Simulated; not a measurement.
**A failed many-body run on Ta2O5 (Pmmm)**

A first try at the G0W0 gap of Ta2O5 (Pmmm), what the program said, and an input that works.

Calculated with an electronic-structure code; G0W0 on LDA, plane waves, PAW.

## (1) The structure

It takes space group Pmmm (No. 47, orthorhombic). The conventional cell has a = 3.677 Å, b = 3.897 Å, c = 6.217 Å, α = 90.00°, β = 90.00°, γ = 90.00°. Ta has 6 O at 1.95 to 2.15 Å nearest. Nearest to Ta lie 6 O at 1.84 to 2.00 Å. O has 3 Ta at 2.00 to 2.15 Å nearest. Nearest to O lie 2 Ta at 1.95 Å. O has 2 Ta at 1.84 Å nearest. Nearest to O lie 2 Ta at 1.95 Å. Farther neighbours and most contacts between anions are not listed.

Geometry: measured cell, ions relaxed with LDA. The runs that relaxed it are not among those shown. Spin-orbit coupling is left out unless a step names it. The default PAW set here is soft_2. Its files were made with PBE.

## (2) First try

File input.yaml:

```yaml
crystal:
  lattice:
    - [3.677, 0.0, 0.0]
    - [0.0, 3.897, 0.0]
    - [0.0, 0.0, 6.217]
  atoms:
    - { symbol: Ta, position: [0.5, 0.0, 0.5] }
    - { symbol: Ta, position: [0.0, 0.0, 0.0] }
    - { symbol: O, position: [0.0, 0.0, 0.3219194705] }
    - { symbol: O, position: [0.0, 0.0, 0.6780805295] }
    - { symbol: O, position: [0.5, 0.5, 0.5] }
    - { symbol: O, position: [0.5, 0.0, 0.0] }
    - { symbol: O, position: [0.0, 0.5, 0.0] }
kpoints:
  mp_grid: { grid: [4, 4, 2] }
hamiltonian:
  xc: lda
scf:
  occupations: { method: fermi_dirac, width: 1.0 }
gw:
  n_empty_bands: 94
  ecut_chi: 60
  qp_bands: [v2, c2]
  qp_kpoints: band_edges
  screening: { model: contour_deformation }
```

On the command line:

```console
$ dft run input.yaml --threads 3 --pin off --max-ram 92160MiB --backend cuda --events-out ev --progress --plain --runs-dir out --devices 1 --max-vram 13GiB  # rebuilt from the run's record
```

Numbers of over 12 decimals in the logs are rounded to 6 here.

What it wrote:

```text
band count auto-derived: 49 (N_el = 56.0; filled up to band 28; 35 by the electrons, moments and atoms)
GPUs: using 1 of 1 available (devices: 1).
Engine: dft, x86_64-unknown-linux-gnu
Pseudopotentials: kind: paw
Pseudopotential: Ta, paw, valence charge 13, recommended cutoff 420 eV (normal), Ta.paw
Pseudopotential: O, paw, valence charge 6, recommended cutoff 420 eV (normal), O.paw
Functional definition: SPW92
  exchange = slater_x
  correlation = pw_c
device memory: the entry about to start is reckoned to put 1.6 GiB on a device that reports 37.2 GiB free (of which the cap on the GPU budget leaves the run 13.0 GiB)
GPU FFT provider: cuFFT
GPU libraries: cuBLAS 13.8.2, cuFFT 12.4.0, cuSOLVER 12.3.4
Crystal: 7 atoms, lattice volume = 89.085 Å³
Basis set: ecut = 420 eV, 1749 PW (Γ)
Bands: 49, of which v1, the nominal top of the filled ones, is band 28 counted from 1 (27 counted from 0)
Symmetry: 8 space group operations
Space group: Pmmm (ITA 47), of the structure as read, at distance tolerance 4.5e-5 Å
k-points: 18 of 32
Non-local potential: Ta, projectors of the file, l = 0: 3, l = 1: 2, l = 2: 2, l = 3: 1
Non-local potential: O, projectors of the file, l = 0: 2, l = 1: 2, l = 2: 1
PAW form: soft (Blöchl's): semilocal exchange-correlation on the pseudo side does not see the compensation charge
PAW frozen core: Ta, regenerated for the run's functional, and the local potential with it (the file was generated under x = pbe(κ = 0.804, μ = 0.219515), c = pbe(β = 0.066725))
PAW frozen core: O, regenerated for the run's functional, and the local potential with it (the file was generated under x = pbe(κ = 0.804, μ = 0.219515), c = pbe(β = 0.066725))
PAW one-centre angular grid: Ta, 590 points (default); XC on 64 Gauss nodes
PAW one-centre angular grid: O, 110 points (default); XC on 64 Gauss nodes
Initial density: superposition of atomic densities (neutral atoms: chi_scale 0, normalization atom), corrected by the library's trained network
Initial wavefunctions: pseudopotential atomic-orbital guess
GPU buffer pool allocated for 30375 grid points (all kernels)
GPU transforms: local potential and band sums: pruned to the plane-wave sphere, on 25×27×45
Functional: x = slater, c = lda
SCF iter   1: F=—  HF=-22150.241851 eV  |F-HF|=—  |Δ(HF+E_count)|=         —  Δρ=7.17e-2  dr2=8.52e0  ethr=1.77e-3  ⟨swp⟩=6.2  Hψ=3621  notcnv=0
preconditioner: auto → LDOS  [metal: Δε(μ)=0.145 eV  Ē_g=16.332 eV  σ=1.000 eV  W_gap=0.04  n_scr=20 (ndim 8)  ℏωp=24.9 eV  f_vac=0.093  D(μ)=2.43/eV (n_scr^D=16)  β→1.0]
SCF iter   2: F=—  HF=-22149.263358 eV  |F-HF|=—  |Δ(HF+E_count)|=   9.78e-1  Δρ=2.72e-2  dr2=6.03e-1  ethr=1.77e-3  ⟨swp⟩=2.0  Hψ=1348  notcnv=0
SCF iter   3: F=—  HF=-22149.177431 eV  |F-HF|=—  |Δ(HF+E_count)|=   8.59e-2  Δρ=1.69e-2  dr2=2.02e-1  ethr=1.08e-3  ⟨swp⟩=2.0  Hψ=1281  notcnv=0
SCF iter   4: F=—  HF=-22149.140251 eV  |F-HF|=—  |Δ(HF+E_count)|=   3.72e-2  Δρ=6.83e-3  dr2=3.43e-2  ethr=3.61e-4  ⟨swp⟩=1.0  Hψ=922  notcnv=0
SCF iter   5: F=—  HF=-22149.133149 eV  |F-HF|=—  |Δ(HF+E_count)|=   7.10e-3  Δρ=1.49e-3  dr2=1.86e-3  ethr=6.13e-5  ⟨swp⟩=1.1  Hψ=898  notcnv=0
SCF iter   6: F=—  HF=-22149.132837 eV  |F-HF|=—  |Δ(HF+E_count)|=   3.12e-4  Δρ=1.76e-4  dr2=4.45e-5  ethr=3.32e-6  ⟨swp⟩=1.9  Hψ=1029  notcnv=0
SCF iter   7: F=—  HF=-22149.132833 eV  |F-HF|=—  |Δ(HF+E_count)|=   4.45e-6  Δρ=2.84e-5  dr2=1.30e-6  ethr=7.94e-8  ⟨swp⟩=1.7  Hψ=1056  notcnv=0
SCF iter   8: F=-22149.132833 eV  HF=-22149.132833 eV  |F-HF|=8.77e-9  |Δ(HF+E_count)|=   1.43e-7  Δρ=4.28e-6  dr2=1.01e-8  ethr=1.79e-10  ⟨swp⟩=5.4  Hψ=2758  notcnv=0
SCF 1 converged in 8 iterations: F = -22149.132833 eV  dr2 = 1.01e-8
[...]
device memory: the entry about to start is reckoned to put 2.0 GiB on a device that reports 43.6 GiB free (of which the cap on the GPU budget leaves the run 13.0 GiB)
NSCF: frozen V_eff on 18 k-points
[...]
device memory: the entry about to start is reckoned to put 2.9 GiB on a device that reports 44.2 GiB free (of which the cap on the GPU budget leaves the run 13.0 GiB)
NSCF: frozen V_eff on 18 k-points
SCF converged after 8 iterations
Free energy (F): -22149.132833 eV
Harris-Foulkes:  -22149.132833 eV  (|F-HF|=8.77e-9)
Internal energy: -22142.585253 eV  (E = F + TS)
E sigma→0 (E₀):  -22145.859043 eV
Entropy (-TS):   -6.547580 eV (-935.369 meV/atom)
Fermi energy:    9.272144 eV
--- Per-component energies (eV) ---
  E_band       = -485.052892
  E_kinetic    = 1600.959615
  E_local      = -3753.061315  (includes V_loc(G=0)·N_el)
  E_nonlocal   = 291.774750
  E_hartree    = 1332.078404
  E_xc         = -791.260547
  E_vxc        = -867.769724  (∫ρ·V_xc dr)
  E_paw        = -17034.643623  (= ΣΔE_a)
  E_vpaw       = -421.127124  (= ΣTr[D̂ρ^β])
  E_aug_tail   = 0.012778  (compensation charges beyond the density's cutoff)
  E_ewald      = -3789.447729
  E_core_change = 1.002413  (= ΣΔE_core)
  E_smearing   = -6.547580  (= −TS)
  E_closure    = 0.000000  (closes the sum)
  Σ components = -22149.132833   (vs F -22149.132833, Δ=0.00e0)
--- Band table (eV; the first three rows and the last of 18) ---
  k-point 0: bands = [... 24 lower, 6.7605, 7.0677, 7.2501, 7.6543, 10.0611, 10.3995, 10.8114, 10.8432, ... 17 higher]
  k-point 1: bands = [... 24 lower, 6.5872, 6.6584, 7.0275, 7.2357, 10.5296, 10.6691, 10.9374, 11.1964, ... 17 higher]
  k-point 2: bands = [... 24 lower, 5.9878, 6.7689, 7.2293, 7.5770, 10.2270, 10.9641, 11.9328, 12.1837, ... 17 higher]
  k-point 17: bands = [... 24 lower, 5.2412, 6.2345, 7.6486, 7.8931, 10.7198, 13.0813, 13.1119, 13.4505, ... 17 higher]
```

Elapsed: 5.5 s, on 1 × NVIDIA H100 80GB HBM3 (shared by 6 runs) with 3 threads of AMD EPYC 7R13 (Zen 3), shared host; peak memory 0.97 GiB.

In the SCF lines HF is the Harris–Foulkes energy and dr2 the Hartree energy of the density residual, in eV; the loop may stop once dr2 is under the threshold and the program's other checks hold. Hψ counts applications of the Hamiltonian.

**What went wrong?**

The self-consistent loop converged; the step after it was not made.

The fault: smeared occupations of electronvolts. A wide smearing fills conduction states and empties valence ones, so the start is no longer the insulator.

## (3) A better input

G0W0 replaces the xc potential by the self-energy, built once from these orbitals. Only a window of levels is corrected, while the sums run over the empty bands that the input names.

Changes to input.yaml since step 2:

```diff
@@ -18,6 +18,6 @@
 scf:
-  occupations: { method: fermi_dirac, width: 1.0 }
+  occupations: { method: fixed }
 gw:
-  n_empty_bands: 94
-  ecut_chi: 60
+  n_empty_bands: 327
+  ecut_chi: 138
   qp_bands: [v2, c2]
```

What it wrote:

```text
GPUs: using 1 of 1 available (devices: 1).
[...]
GPU FFT provider: cuFFT
GPU libraries: cuBLAS 13.8.2, cuFFT 12.4.0, cuSOLVER 12.3.4
Crystal: 7 atoms, lattice volume = 89.085 Å³
Basis set: ecut = 420 eV, 1749 PW (Γ)
Bands: 35, of which v1, the nominal top of the filled ones, is band 28 counted from 1 (27 counted from 0)
[... 1 set-up line as in the run before ...]
[...]
k-points: 18 of 32
[...]
GPU buffer pool allocated for 30375 grid points (all kernels)
[...]
SCF iter   1: F=—  HF=-22146.571619 eV  |F-HF|=—  |Δ(HF+E_count)|=         —  Δρ=1.67e-2  dr2=2.10e-1  ethr=1.77e-3  ⟨swp⟩=4.5  Hψ=2341  notcnv=0  defer=83
[...]
SCF iter   9: F=-22146.519654 eV  HF=-22146.519654 eV  |F-HF|=1.66e-8  |Δ(HF+E_count)|=   4.87e-8  Δρ=6.19e-6  dr2=3.02e-8  ethr=1.79e-10  ⟨swp⟩=8.4  Hψ=1805  notcnv=0
SCF 1 converged in 9 iterations: F = -22146.519654 eV  dr2 = 3.02e-8
[...]
4    28      8.0416   -25.8706     4.7066   -20.9843  0.6749     7.8522     7.8619  root ?
[...]
6    28      7.8851   -25.5463     4.5204   -20.8253  0.6747     7.6651     7.6845  root ?
[...]
8    27      7.8850   -25.4195     4.4550   -20.6629  0.6606     7.6819     7.5834  root ?
[...]
14    28      8.1803   -25.0362     4.6400   -20.1705  0.6506     7.9354     7.9546  root ?
[...]
16    27      7.9772   -25.6772     4.7066   -20.7772  0.6692     7.7692     7.7839  root ?
    16    28      8.8138   -26.3916     4.8231   -21.3636  0.6756     8.5919     8.6088  root ?
[...]
16    30     12.1513   -15.2780    -5.5624   -21.7672  0.6666    13.0512    13.0782  root
    17    27      7.9257   -25.9735     4.7289   -21.0735  0.6726     7.7454     7.7546  root
    17    28      8.8144   -26.4033     4.8333   -21.3645  0.6755     8.5919     8.6090  root ?
    17    29      9.6567   -12.7245    -5.9415   -19.5834  0.6907    10.5409    10.5741  root
    17    30     12.0799   -15.9679    -5.2371   -22.2339  0.7123    13.0707    13.1088  root
[key lines of the parts left out:]
SCF converged after 9 iterations
Free energy (F): -22146.519654 eV
Fermi energy:    8.814416 eV
```

It took 25 s on 1 × NVIDIA H100 80GB HBM3 (shared by 6 runs) with 3 threads; peak memory 1.6 GiB; 48 s of CPU time.

Numbers from this step:

```
bands summed                                 : 355
RPA ε∞ on this mesh (eigenvalues)            : 6.911, 7.462, 12.26
plane waves in the screening matrix          : 327
q-points in the mesh                         : 32
G0W0 gap on the mesh                         : 1.237 eV
k of the valence top                         : -0.5, -0.5, -0.5
k of the conduction bottom                   : -0.5, 0, 0
starting gap on the mesh                     : 0.1965 eV
Z at the valence top                         : 0.6755
Z at the conduction bottom                   : 0.7317
least direct G0W0 gap on the computed points : 1.399 eV
```

The gap on the mesh goes from 0.20 eV to 1.24 eV, a correction of +1.04 eV. The program marks an edge row as in doubt. Between the two edge states, bare exchange in place of the xc potential would open the gap by 10.71 eV, and correlation takes back 9.67 eV.

## (4) Results

```json
{
  "first try": "the many-body step was refused after 5.5 s",
  "better run": "G0W0 gap on the mesh 1.24 eV (4×4×2 mesh, 327 empty bands, screening to 138 eV)"
}
```

**Reading.** The second run differs in: empty bands, screening cutoff (eV) and smearing (eV). Bands and cutoff are finite, so the gap is not at the basis limit. The miss can reach some tenths of an eV and take either sign; the mesh is an error of its own. The 4×4×2 mesh is coarse for this cell (its supercell is 12 Å along the shortest edge). The RPA ε∞ on it, from the LDA start, is 6.91, 7.46 and 12.26; such meshes misread the long-range screening, most where the gap is narrow. The many-body steps are scalar-relativistic: spin-orbit coupling is not in them. The program marks a band-edge row as in doubt, so the gap is less sure than its digits.

[Paths, hosts, dates, memory and timing lines, banners, echoed tables and standing remarks are left out of the program output.]

[Logs are printed without paths, hosts, clocks, repeated set-up lines and the standing remarks that a program may print on its own settings, such as how far it seeks lower states.]

[Runs of the session that timed out or met a known fault of the program may be left out.]

[Cells called generated may have been cut or substituted from an entry of the Crystallography Open Database or the Materials Project.]

[Hosts, paths, dates, database ids (printed as entryN), source tags and the programs' standing remarks are cut or masked in the printed files.]
